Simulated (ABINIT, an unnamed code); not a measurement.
# Praseodymium: heat capacity C_V against temperature, fitted and tested on a withheld row

This is not the structure that Pr takes at ambient pressure and room temperature; it is a model or a phase of other conditions.

System: Praseodymium, 2 Pr in the cell, space group P6_3/mmc. Cell as run: a = 3.741, b = 3.741, c = 6.056 Å, angles 90.0, 90.0, 120.0°, 2 atoms.

Method: DFT PBE, scalar-relativistic, plane waves, PseudoDojo norm-conserving, 4f in core pseudopotentials (ABINIT 10.8.3). Settings shared by all rows: cutoff 22 Ha, 12×12×6 k-mesh, nonlocal form Legendre, Gaussian occupations, smearing width 0.01 Ha, 4×4×2 q-mesh, DOS mesh 14×14×7. The files freeze the 4f shell of Pr into the core, so its moment is left out. λ is 1.4 by tetrahedra on the dense mesh and 1.2 by the unnamed code's sums without a broadening; neither is converged in the meshes. These are harmonic frequencies at zero temperature: anharmonic shifts and linewidths and thermal expansion are left out. Spin-orbit coupling is left out, which can matter for the heavy elements here. The 4f electrons are frozen in the core as for a trivalent ion, so their moments and any magnetic order are left out. The cutoff lies under the value recommended for these files.

Harmonic thermodynamic functions per atom, summed over the density of states scaled to three modes an atom; melting is ignored.

Results; the value marked ? is withheld:

| temperature (K) | heat capacity C_V (J/mol-atom/K) |
| --- | --- |
| 0 | 0.00 |
| 50 | 18.44 |
| 100 | 23.02 |
| 200 | 24.44 |
| 300 | 24.72 |
| 400 | 24.82 |
| 500 | 24.86 |
| 600 | 24.89 |
| 700 | 24.90 |
| 800 | 24.91 |
| 900 | 24.92 |
| 1000 | ? |

Q: What heat capacity C_V should the row at temperature = 1000 K hold? Fit a suitable law to the other rows.

**Law.** At high temperature the harmonic heat capacity approaches 3R as C_V = 3R (1 − Θ²/20T² + b/T⁴), a parabola in 1/T², with Θ the second-moment Debye temperature. Only rows above 0.85 × 3R are used. In symbols, C_V = c0 + c1 w + c2 w², w = 10⁴/T², with heat capacity C_V in J/mol-atom/K.

**Fit.** Least squares on 9 rows gives c0 = 24.944, c1 = -2.0405 and c2 = 0.11643.

| temperature (K) | w | computed | fit | computed − fit |
| --- | --- | --- | --- | --- |
| 100 | 1 | 23.02 | 23.020 | 0.000 |
| 200 | 0.25 | 24.44 | 24.441 | -0.001 |
| 300 | 0.11111 | 24.72 | 24.719 | 0.001 |
| 400 | 0.0625 | 24.82 | 24.817 | 0.003 |
| 500 | 0.04 | 24.86 | 24.863 | -0.003 |
| 600 | 0.027778 | 24.89 | 24.887 | 0.003 |
| 700 | 0.020408 | 24.90 | 24.902 | -0.002 |
| 800 | 0.015625 | 24.91 | 24.912 | -0.002 |
| 900 | 0.012346 | 24.92 | 24.919 | 0.001 |

The intercept, 24.94, stands against 3R = 24.94 J/(mol K). From the linear term, Θ = √(−20 × 10⁴ c1 / c0) = 128 K.

**Prediction.** At temperature = 1000 K, w = 0.01, so the law predicts 24.924 J/mol-atom/K. The computed value is 24.92 J/mol-atom/K, within one unit of its last digit of the prediction. The row lies beyond the fitted rows, so this is an extrapolation. The miss is of the size of the rounding of the printed values.

Wall times in the study that this comes from, which may hold more runs than are used here (ABINIT, PBE, Pr, 2 atoms, k-mesh 12×12×6, cutoff 22 Ha), on shared hosts:

| run | q-mesh | hardware | wall time |
| --- | --- | --- | --- |
| single point | – | 16 MPI ranks of Arm Neoverse V1 | 10 s |
| phonons by linear response | 4×4×2 | 16 MPI ranks of Arm Neoverse V1 | 23 min |
| phonon density of states | 4×4×2 | 1 thread of Arm Neoverse V1 | 0.54 s |

Each time is that of one step. Some steps read the files of earlier runs, which need not all be listed here.

[Hosts, paths, dates, database ids (printed as entryN), source tags and the programs' standing remarks are cut or masked in the printed files.]
